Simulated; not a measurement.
**Where C_F puts its levels in the gap of LiF (Fm-3m)**

Wanted: the transition levels of a substitutional impurity in LiF (Fm-3m), from a cell of 54 host atoms with 1 F taken out and 1 C put in.

Calculated with an electronic-structure code; place-levels on PBEsol runs: charge-transition levels and formation energies with image-charge correction and potential alignment at the atomic sites; PAW set soft_1.

## (1) The structure

The cell holds 54 atoms: 27 Li, 26 F and 1 C. Its edges and angles: a = 8.499 Å, b = 8.499 Å, c = 8.499 Å, α = 60.0°, β = 60.0°, γ = 60.0°. It derives from LiF (space group Fm-3m). Nearest the centre at fractional (0.500, 0.500, 0.500): C28 at 0.00 Å, Li29 at 2.00 Å, Li35 at 2.00 Å, Li51 at 2.00 Å, Li47 at 2.00 Å, Li45 at 2.00 Å, Li33 at 2.00 Å, F12 at 2.83 Å.

Structure file:

```xyz
54
Lattice="0.0000 6.0099 6.0099 6.0099 0.0000 6.0099 6.0099 6.0099 0.0000" Properties=species:S:1:pos:R:3 pbc="T T T"
Li    0.0000    0.0000    0.0000
F     2.0033    2.0033    2.0033
Li    2.0033    2.0033    0.0000
F     4.0066    4.0066    2.0033
Li    4.0066    4.0066    0.0000
F     6.0099    6.0099    2.0033
Li    2.0033    0.0000    2.0033
F     4.0066    2.0033    4.0066
Li    4.0066    2.0033    2.0033
F     6.0099    4.0066    4.0066
Li    6.0099    4.0066    2.0033
F     8.0132    6.0099    4.0066
Li    4.0066    0.0000    4.0066
F     6.0099    2.0033    6.0099
Li    6.0099    2.0033    4.0066
F     8.0132    4.0066    6.0099
Li    8.0132    4.0066    4.0066
F    10.0165    6.0099    6.0099
Li    0.0000    2.0033    2.0033
F     2.0033    4.0066    4.0066
Li    2.0033    4.0066    2.0033
F     4.0066    6.0099    4.0066
Li    4.0066    6.0099    2.0033
F     6.0099    8.0132    4.0066
Li    2.0033    2.0033    4.0066
F     4.0066    4.0066    6.0099
Li    4.0066    4.0066    4.0066
C     6.0099    6.0099    6.0099
Li    6.0099    6.0099    4.0066
F     8.0132    8.0132    6.0099
Li    4.0066    2.0033    6.0099
F     6.0099    4.0066    8.0132
Li    6.0099    4.0066    6.0099
F     8.0132    6.0099    8.0132
Li    8.0132    6.0099    6.0099
F    10.0165    8.0132    8.0132
Li    0.0000    4.0066    4.0066
F     2.0033    6.0099    6.0099
Li    2.0033    6.0099    4.0066
F     4.0066    8.0132    6.0099
Li    4.0066    8.0132    4.0066
F     6.0099   10.0165    6.0099
Li    2.0033    4.0066    6.0099
F     4.0066    6.0099    8.0132
Li    4.0066    6.0099    6.0099
F     6.0099    8.0132    8.0132
Li    6.0099    8.0132    6.0099
F     8.0132   10.0165    8.0132
Li    4.0066    4.0066    8.0132
F     6.0099    6.0099   10.0165
Li    6.0099    6.0099    8.0132
F     8.0132    8.0132   10.0165
Li    8.0132    8.0132    8.0132
F    10.0165   10.0165   10.0165
```

The host's dielectric constants go in as inputs: 2.09 for the electrons alone, 9.46 with the ions, from a response run on this crystal (DFPT, PBEsol) at that run's own cell.

The cell's shortest repeat is 8.5 Å.

## (2) What was run first

A transition level is the Fermi level at which two charge states cost the same, so each charge needs its own total energy, at its own relaxed structure.

Random displacements of about 0.05 Å break the site symmetry at the start, so that the relaxation can reach a distorted minimum if there is one. Forces are taken at one point at (¼, ¼, ¼). The cell holds 2 electrons more than the neutral one, with a uniform background that keeps it neutral on the whole. The electron count is odd, so at least one spin is unpaired; this run locks the moment at 1 μB.

The sampling was tested on the host first: at the k-points planned (1x1x1 shifted 0.25 0.25 0.25) its energy lies 0.006 eV an atom from the dense-mesh value, under the bound of 0.02 eV set for this test; that bounds the host's error, not the defect's.

One state's input; the others differ in charge, spin, start and seed, and in occupations where the table says so.

Input file qm2_M1.relax/input.yaml:

```yaml
crystal:
  lattice:
    - [0.0, 2.00329385, 2.00329385]
    - [2.00329385, 0.0, 2.00329385]
    - [2.00329385, 2.00329385, 0.0]
  atoms:
    - { symbol: Li, position: [0.0, 0.0, 0.0] }
    - { symbol: F, position: [0.5, 0.5, 0.5] }
  supercell: [3, 3, 3]
  defects: [{ substitution: { at: 27, symbol: C } }]
total_charge: -2
basis:
  ecutwfc: 420
  xc_grid: 2
hamiltonian:
  xc: pbesol
  pseudopotentials: { kind: paw, paw: { folder: soft_1 }, xc_functional: pbe }
kpoints:
  mp_grid: { grid: [1, 1, 1], shift: [0.25, 0.25, 0.25] }
magnetization:
  spin_polarized: true
  initial_magnetization: 1
  spin_locking: { lock_magnetization: hard }
scf:
  occupations: { method: fixed }
  max_iter: 100
output:
  forces: true
  charged_corrections: { epsilon: 2.09, static_epsilon: 9.46 }
relax:
  f_tol: 0.02
  max_steps: 80
  random_displacement: { amplitude: 0.05, seed: 7142 }
checkpoint:
  write: "../qm2_M1.relax.run"
  compress: false
  write_wavefunctions: true
  write_every: 100000
```

On the command line:

```console
$ dft run input.yaml --threads 4 --pin off --max-ram 7536MiB --backend cpu --events-out ev --progress --plain --runs-dir out
```

The relaxed structure is kept and the sampling changed to a 2×2×2 shifted mesh.

The run of this state that the levels use, under PBEsol:

Input file qm2_M1.point/input.yaml:

```yaml
crystal:
  checkpoint: "../qm2_M1.relax.run"
  host: checkpoint
total_charge: -2
basis:
  ecutwfc: 420
  xc_grid: 2
hamiltonian:
  xc: pbesol
  pseudopotentials: { kind: paw, paw: { folder: soft_1 }, xc_functional: pbe }
kpoints:
  mp_grid: { grid: [2, 2, 2], shift: [0.5, 0.5, 0.5] }
magnetization:
  spin_polarized: true
  initial_magnetization: 1
  spin_locking: { lock_magnetization: hard }
scf:
  occupations: { method: fermi_dirac, width: 0.01 }
  max_iter: 100
output:
  forces: true
  eigenvalues: true
  charged_corrections:
    epsilon: 2.09
    static_epsilon: 9.46
    defect_position: [0.5, 0.5, 0.5]
  eigenstates: { localisation: true }
  populations: true
  efg: {}
  band_densities: [{ bands: [v1, v1] }, { bands: [c1, c1] }]
  write_density: true
  write_potential: true
  volumetric_format: npy
  elf: true
checkpoint:
  read: "../qm2_M1.relax.run"
  write: "../qm2_M1.point.run"
  compress: false
  write_wavefunctions: false
  write_every: 100000
```

Relaxations under PBEsol at one point at (¼, ¼, ¼); times on 4 threads of Intel Xeon 6975P-C (Granite Rapids), shared host:

| charge | moment (μB) | occupations | outcome | steps | largest displacement against the far atoms (Å) | time |
| --- | --- | --- | --- | --- | --- | --- |
| −2 | 1 | fixed | converged | 8 | 0.16 | 41 s |
| −1 | 0 | fixed | not converged | - | - | 13 s |
| −1 | 0 | fermi-dirac | converged | 4 | 0.09 | 17 s |
| −1 | 2 | fixed | converged | 7 | 0.11 | 30 s |
| 0 | 1 | fixed | converged | 5 | 0.12 | 47 s |
| 0 | 3 | fixed | converged | 4 | 0.11 | 18 s |
| +1 | 0 | fixed | not converged | - | - | 13 s |
| +1 | 0 | fermi-dirac | converged | 15 | 0.93 | 39 s |
| +1 | 2 | fixed | converged | 13 | 0.92 | 53 s |

Single points under PBEsol at a 2×2×2 shifted mesh; times on 4 threads of Intel Xeon 6975P-C (Granite Rapids), shared host:

| charge | moment (μB) | occupations | outcome | time |
| --- | --- | --- | --- | --- |
| −2 | 1 | fermi-dirac | converged | 29 s |
| −1 | 0 | fermi-dirac | converged | 13 s |
| −1 | 2 | fermi-dirac | converged | 26 s |
| 0 | 1 | fermi-dirac | converged | 37 s |
| 0 | 3 | fermi-dirac | converged | 26 s |
| +1 | 0 | fermi-dirac | converged | 10 s |
| +1 | 2 | fermi-dirac | converged | 25 s |

Distances (Å) from C28 to the nearest atoms after relaxation with PBEsol:

| charge | moment (μB) | 1. | 2. | 3. | 4. | 5. | 6. |
| --- | --- | --- | --- | --- | --- | --- | --- |
| −2 | 1 | Li 1.92 | Li 1.92 | Li 1.93 | Li 1.94 | Li 1.94 | Li 1.94 |
| −1 | 0 | Li 2.01 | Li 2.01 | Li 2.01 | Li 2.01 | Li 2.01 | Li 2.01 |
| −1 | 2 | Li 2.01 | Li 2.01 | Li 2.01 | Li 2.01 | Li 2.01 | Li 2.01 |
| 0 | 1 | Li 2.12 | Li 2.12 | Li 2.12 | Li 2.12 | Li 2.13 | Li 2.13 |
| 0 | 3 | Li 2.12 | Li 2.12 | Li 2.12 | Li 2.12 | Li 2.12 | Li 2.12 |
| +1 | 0 | F 1.65 | F 1.65 | Li 1.92 | Li 2.07 | Li 2.07 | Li 2.50 |
| +1 | 2 | F 1.48 | Li 2.08 | Li 2.08 | Li 2.19 | Li 2.19 | Li 2.37 |

## (3) Levels against the band edges, PBEsol

A charged cell interacts with its images and the background, and its potential has another zero than the host's. place-levels removes the first by a point-charge model, screened by the static dielectric constant since the ions have relaxed around the charge, and the second by comparing potentials at atoms far from the defect.

The host is a run of the defect-free crystal in the same cutoffs, grids and k-points, so that basis and sampling errors cancel in part in the differences. The host is run in a cell of 2 atoms on a matching mesh. Its band edges are searched through the zone by a band path, so the gap is smaller than, or equal to, that on the mesh. Chemical potentials are energies per atom of F (F2 molecule) and C (diamond), run with the same functional and cutoff. Carbon is taken as diamond, which semilocal functionals can put about 0.1 eV an atom over graphite.

Input file levels.point.yaml:

```yaml
host:
  run: host.point.run
states: [qm2_M1.point.run, qm1.point.run, qm1_M2.point.run, q0_M1.point.run, q0_M3.point.run, qp1.point.run, qp1_M2.point.run]
geometry_from:
  qm2_M1.point.run: qm2_M1.relax.run
  qm1.point.run: qm1.relax_smeared.run
  qm1_M2.point.run: qm1_M2.relax.run
  q0_M1.point.run: q0_M1.relax.run
  q0_M3.point.run: q0_M3.relax.run
  qp1.point.run: qp1.relax_smeared.run
  qp1_M2.point.run: qp1_M2.relax.run
chemical_potentials:
  F:
    energy: -797.650638
    dataset: "<sha256 of the dataset>"
  C:
    energy: -246.668769
    dataset: "<sha256 of the dataset>"
epsilon: 2.09
static_epsilon: 9.46
vertical:
  - { from: qm2_M1.point.run, to: qm2_M1.point_neutral.run }
  - { from: qm1.point.run, to: qm1.point_neutral.run }
  - { from: qm1_M2.point.run, to: qm1_M2.point_neutral.run }
  - { from: qp1.point.run, to: qp1.point_neutral.run }
  - { from: qp1_M2.point.run, to: qp1_M2.point_neutral.run }
```

On the command line:

```console
$ dft place-levels levels.point.yaml -- --threads 4 --pin off --max-ram 7536MiB
```

Numbers of over 12 decimals in the logs are rounded to 6 here.

The log of the run:

```text
[... repeated set-up lines and file paths are left out, and long positions are rounded to six places ...]
(+1/0) 3.057 eV above the valence edge, 6.000 eV under the conduction edge
(0/-1) 6.101 eV above the valence edge, 2.956 eV under the conduction edge
(-1/-2) 7.677 eV above the valence edge, 1.380 eV under the conduction edge
formation energy of charge +1: +8.337 eV with the Fermi level at the valence edge
formation energy of charge 0: +11.394 eV with the Fermi level at the valence edge
formation energy of charge -1: +17.495 eV with the Fermi level at the valence edge
formation energy of charge -2: +25.172 eV with the Fermi level at the valence edge
vertical -2 to 0: no energy, since no alignment is typed
  the change from vertical[0].from (qm2_M1.point.run) to vertical[0].to (qm2_M1.point_neutral.run): by its potential at epsilon 2.09 it stands at 0.500 0.501 0.499, with an rms radius of about 1.3 Å (0.8 0.6 0.8 Å across the planes of the cell's vectors); [...]
vertical -1 to 0: no energy, since no alignment is typed
  the change from vertical[1].from (qm1.point.run) to vertical[1].to (qm1.point_neutral.run): by its potential at epsilon 2.09 it stands at 0.500 0.500 0.500, with an rms radius of about 1.2 Å (0.7 0.7 0.7 Å across the planes of the cell's vectors); [...]
vertical -1 to 0: no energy, since no alignment is typed
  the change from vertical[2].from (qm1_M2.point.run) to vertical[2].to (qm1_M2.point_neutral.run): by its potential at epsilon 2.09 it stands at 0.501 0.500 0.501, with an rms radius of about 1.1 Å (0.6 0.6 0.6 Å across the planes of the cell's vectors); [...]
vertical +1 to 0: no energy, since no alignment is typed
  the change from vertical[3].from (qp1.point.run) to vertical[3].to (qp1.point_neutral.run): by its potential at epsilon 2.09 it stands at 0.553 0.552 0.366, with an rms radius of about 2.1 Å (1.2 1.2 1.3 Å across the planes of the cell's vectors); [...]
vertical +1 to 0: no energy, since no alignment is typed
  the change from vertical[4].from (qp1_M2.point.run) to vertical[4].to (qp1_M2.point_neutral.run): by its potential at epsilon 2.09 it stands at 0.447 0.500 0.553, with an rms radius of about 1.1 Å (0.5 0.9 0.5 Å across the planes of the cell's vectors); [...]
  edges by pbesol, gap 9.057 eV; the host is sampled to repeats of 17.00 Å
  the defect's cells are sampled to repeats of 17.00 Å, like sampling
  charge +1: -26618.8319 eV with its correction of +0.339 eV, at epsilon 9.46, aligned at sites: +0.0482 eV, mean over 21 atomic sites at or beyond 4.25 Å from the defect at [0.5000, 0.5000, 0.5000], with +0.000000 for the charge's moments and without [...]
  charge 0: +0.000 eV for its dipole among its images, +0.000 omitted
  charge -1: -26607.6803 eV with its correction of +0.288 eV, at epsilon 9.46, aligned at sites: +0.0025 eV, mean over 21 atomic sites at or beyond 4.25 Å from the defect at [0.5000, 0.5000, 0.5000], with -0.000000 for the charge's moments and without [...]
  charge -2: -26599.0065 eV with its correction of +1.213 eV, at epsilon 9.46, aligned at sites: -0.0257 eV, mean over 21 atomic sites at or beyond 4.25 Å from the defect at [0.5000, 0.5000, 0.5000], with -0.000000 for the charge's moments and without [...]
  charge +1: states[5] (qp1.point.run) stands 0.925 eV higher, with a moment of 0.00 μB against 2.00
  charge 0: states[3] (q0_M1.point.run) stands 0.810 eV higher, with a moment of 1.00 μB against 3.00
  charge -1: states[1] (qm1.point.run) stands 0.928 eV higher, with a moment of 0.00 μB against 2.00
  states[1] (qm1.point.run): levels filled in part (TS 0.024 eV): its energy is of no whole electron's
  of states[6] (qp1_M2.point.run): its alignment with the host at atomic sites is doubtful: the cell is too small to show whether the defect's potential has decayed: take a larger one
  of states[4] (q0_M3.point.run): its alignment with the host at atomic sites is doubtful: the cell is too small to show whether the defect's potential has decayed: take a larger one
  of states[2] (qm1_M2.point.run): its alignment with the host at atomic sites is doubtful: the cell is too small to show whether the defect's potential has decayed: take a larger one
  of states[0] (qm2_M1.point.run): it parts from the run that its charge is read beside by 2 carriers, of which the mean alone is read, by its potential at epsilon 2.09, taken for that of held ions (one typed too small widens it): that is narrow, but one of [...]
  of states[5] (qp1.point.run): it parts from the run at its places by a charge that spreads by about 1.3 Å along one vector (1.2 Å or more is wide), by its potential at epsilon 2.09, taken for that of held ions (one typed too small widens it), where the cell [...]
  of states[3] (q0_M1.point.run): its alignment with the host at atomic sites is doubtful: the cell is too small to show whether the defect's potential has decayed: take a larger one
  of states[1] (qm1.point.run): its alignment with the host at atomic sites is doubtful: the cell is too small to show whether the defect's potential has decayed: take a larger one
  of vertical[0].from (qm2_M1.point.run): it parts from the run that its charge is read beside by 2 carriers, of which the mean alone is read, by its potential at epsilon 2.09, taken for that of held ions (one typed too small widens it): that is narrow, but [...]
  of vertical[0].to (qm2_M1.point_neutral.run): it set out from the moments of a save, which an earlier run chose (saved_moments_taken)
  vertical[1].from (qm1.point.run): levels filled in part (TS 0.024 eV): its energy is of no whole electron's
  of vertical[1].to (qm1.point_neutral.run): stability_check_not_made
  of vertical[2].to (qm1_M2.point_neutral.run): it set out from the moments of a save, which an earlier run chose (saved_moments_taken); stability_check_not_made
  of vertical[3].from (qp1.point.run): it parts from the run at its places by a charge that spreads by about 1.3 Å along one vector (1.2 Å or more is wide), by its potential at epsilon 2.09, taken for that of held ions (one typed too small widens it), where [...]
  of vertical[4].to (qp1_M2.point_neutral.run): it set out from the moments of a save, which an earlier run chose (saved_moments_taken)
```

Run time: 0.57 s. Hardware: 4 threads of Intel Xeon 6975P-C (Granite Rapids), shared host.

Levels between the charges placed, in eV above the valence top:

|  | gap (eV) | (+1/0) | (0/−1) | (−1/−2) |
| --- | --- | --- | --- | --- |
| PBEsol | 9.06 | 3.06 | 6.10 | 7.68 |

Corrections by state:

| charge | moment (μB) | image terms and alignment (eV) | band filling (eV) | ε used | over the lowest of its charge, as the program ranks them, band filling apart (eV) |
| --- | --- | --- | --- | --- | --- |
| +1 | 2.0 | 0.339 | - | 9.46 | 0.000 |
| 0 | 3.0 | 0.000 | - | - | 0.000 |
| −1 | 2.0 | 0.288 | - | 9.46 | 0.000 |
| −2 | 1.0 | 1.213 | - | 9.46 | 0.000 |
| +1 | 0.0 | 0.281 | - | 9.46 | 0.925 |
| 0 | 1.0 | 0.000 | - | - | 0.810 |
| −1 | 0.0 | 0.281 | - | 9.46 | 0.928 |

The charged structures listed were also run neutral, and place-levels reads from each pair, by the potential or the spins, how wide the charge is by which they differ; that can be the carrier of either run.

| charge | rms radius (Å) | spread where it is widest against the cell (Å) | wide from (Å) | reading |
| --- | --- | --- | --- | --- |
| +1 | 1.1 | 0.86 | 1.20 | narrow |
| −1 | 1.1 | 0.65 | 1.20 | narrow |
| −2 | 1.3 | 0.83 | 1.20 | narrow |

The neutral runs of these pairs need not share the spin of the lowest neutral state, and very wide values only mean spread over the cell.

From the program's caveats on the states, each cut to its opening words:

- charge +1 (2 μB), 0 (3 μB), −1 (2 μB), −2 (1 μB), +1, 0 (1 μB), −1: its alignment with the host at atomic sites is doubtful: the cell is too small to show whether the defect's potential has decayed: take a larger one
- charge −2 (1 μB): it parts from the run that its charge is read beside by 2 carriers, of which the mean alone is read, by its potential at epsilon 2.09, taken for that of held [...]
- charge +1: it parts from the run at its places by a charge that spreads by about 1.3 Å along one vector (1.2 Å or more is wide), by its potential at epsilon 2.09, taken [...]

The host's formation energy from the elements is -2.957 eV per atom; it sets how far the chemical potentials can move.

Limit set by the element alone; other compounds of these elements are not counted. Chemical potentials from the elements' reference states: F 0.00 eV, Li -5.91 eV, C 0.00 eV. Formation energies (F-rich), with the Fermi level at the valence top and at the conduction bottom (gap 9.06 eV):

| charge | at valence top (eV) | at conduction bottom (eV) | correction included (eV) |
| --- | --- | --- | --- |
| +1 | 8.34 | 17.39 | 0.34 |
| 0 | 11.39 | 11.39 | 0.00 |
| −1 | 17.50 | 8.44 | 0.29 |
| −2 | 25.17 | 7.06 | 1.21 |

```
Fermi level (eV)  lowest formation energy (eV)
            0.00                          8.34
            0.82                          9.16
            1.65                          9.98
            2.47                         10.81
            3.29                         11.39
            4.11                         11.39
            4.94                         11.39
            5.77                         11.39
            6.59                         10.91
            7.41                         10.08
            8.23                          8.70
            9.06                          7.06
```

Limit set by the element alone; other compounds of these elements are not counted. Chemical potentials from the elements' reference states: Li 0.00 eV, F -5.91 eV, C 0.00 eV. Formation energies (Li-rich), with the Fermi level at the valence top and at the conduction bottom (gap 9.06 eV):

| charge | at valence top (eV) | at conduction bottom (eV) | correction included (eV) |
| --- | --- | --- | --- |
| +1 | 2.42 | 11.48 | 0.34 |
| 0 | 5.48 | 5.48 | 0.00 |
| −1 | 11.58 | 2.52 | 0.29 |
| −2 | 19.26 | 1.14 | 1.21 |

```tsv
Fermi level (eV)	lowest formation energy (eV)
0.00	2.42
0.82	3.25
1.65	4.07
2.47	4.89
3.29	5.48
4.11	5.48
4.94	5.48
5.77	5.48
6.59	4.99
7.41	4.17
8.23	2.79
9.06	1.14
```

## (4) Results

| Item | Value |
| --- | --- |
| gap of the host | 9.06 eV (PBEsol) |
| level (plus 1/0) | 3.06 eV above the valence top |
| level (0/minus 1) | 6.10 eV above the valence top |
| level (minus 1/minus 2) | 7.68 eV above the valence top |
| lowest of the charges placed, just above the valence top (0.02 eV) | +1 |
| lowest of the charges placed, just below the conduction bottom (0.02 eV) | −2 |
| lowest formation energy at mid-gap of the charges run, F-rich | 11.39 eV |
| lowest formation energy at mid-gap of the charges run, Li-rich | 5.48 eV |

What this shows: Of the charges placed (−2, −1, 0 and +1), the lowest changes at 3.06 eV (+1/0), 6.10 eV (0/−1) and 7.68 eV (−1/−2) above the valence top, in a gap of 9.06 eV. Charges above +1 and below −2 were not placed, so these runs say nothing of levels that involve them. States placed: +1 at 2 μB and 0 μB; 0 at 3 μB and 1 μB; −1 at 2 μB and 0 μB; −2 at 1 μB. Other spin states or structures, where not listed, weren't placed. At charge +1 the atom put in ends up to 0.9 Å from its starting place, so the name tells the start alone and the levels can join different sites. C is taken at its element; compounds, which aren't counted here, bound the chemical potentials and would shift these formation energies. The program doubts the alignment of potentials for at least one state, a sign that the cell is small. Limits: the images are only 8.5 Å apart; PBEsol makes the gap too small and tends to spread out bound carriers; where a gas molecule sets a chemical potential or the host's formation energy, its binding is uncorrected.

[Logs are printed without paths, hosts, clocks, repeated set-up lines and the standing remarks that a program may print on its own settings, such as how far it seeks lower states.]

[Hosts, paths, dates, database ids (printed as entryN), source tags and the programs' standing remarks are cut or masked in the printed files.]

[Where a table of states has a column of steps, it counts the stored structures, which are thinned; the runs took as many ionic steps or more.]

[A defect's name tells the site on which it was built; relaxed atoms can leave that site.]

[For some hosts the program warned that the k-mesh of the response run may be too coarse for force constants and the static dielectric constant; such warnings are not shown here.]
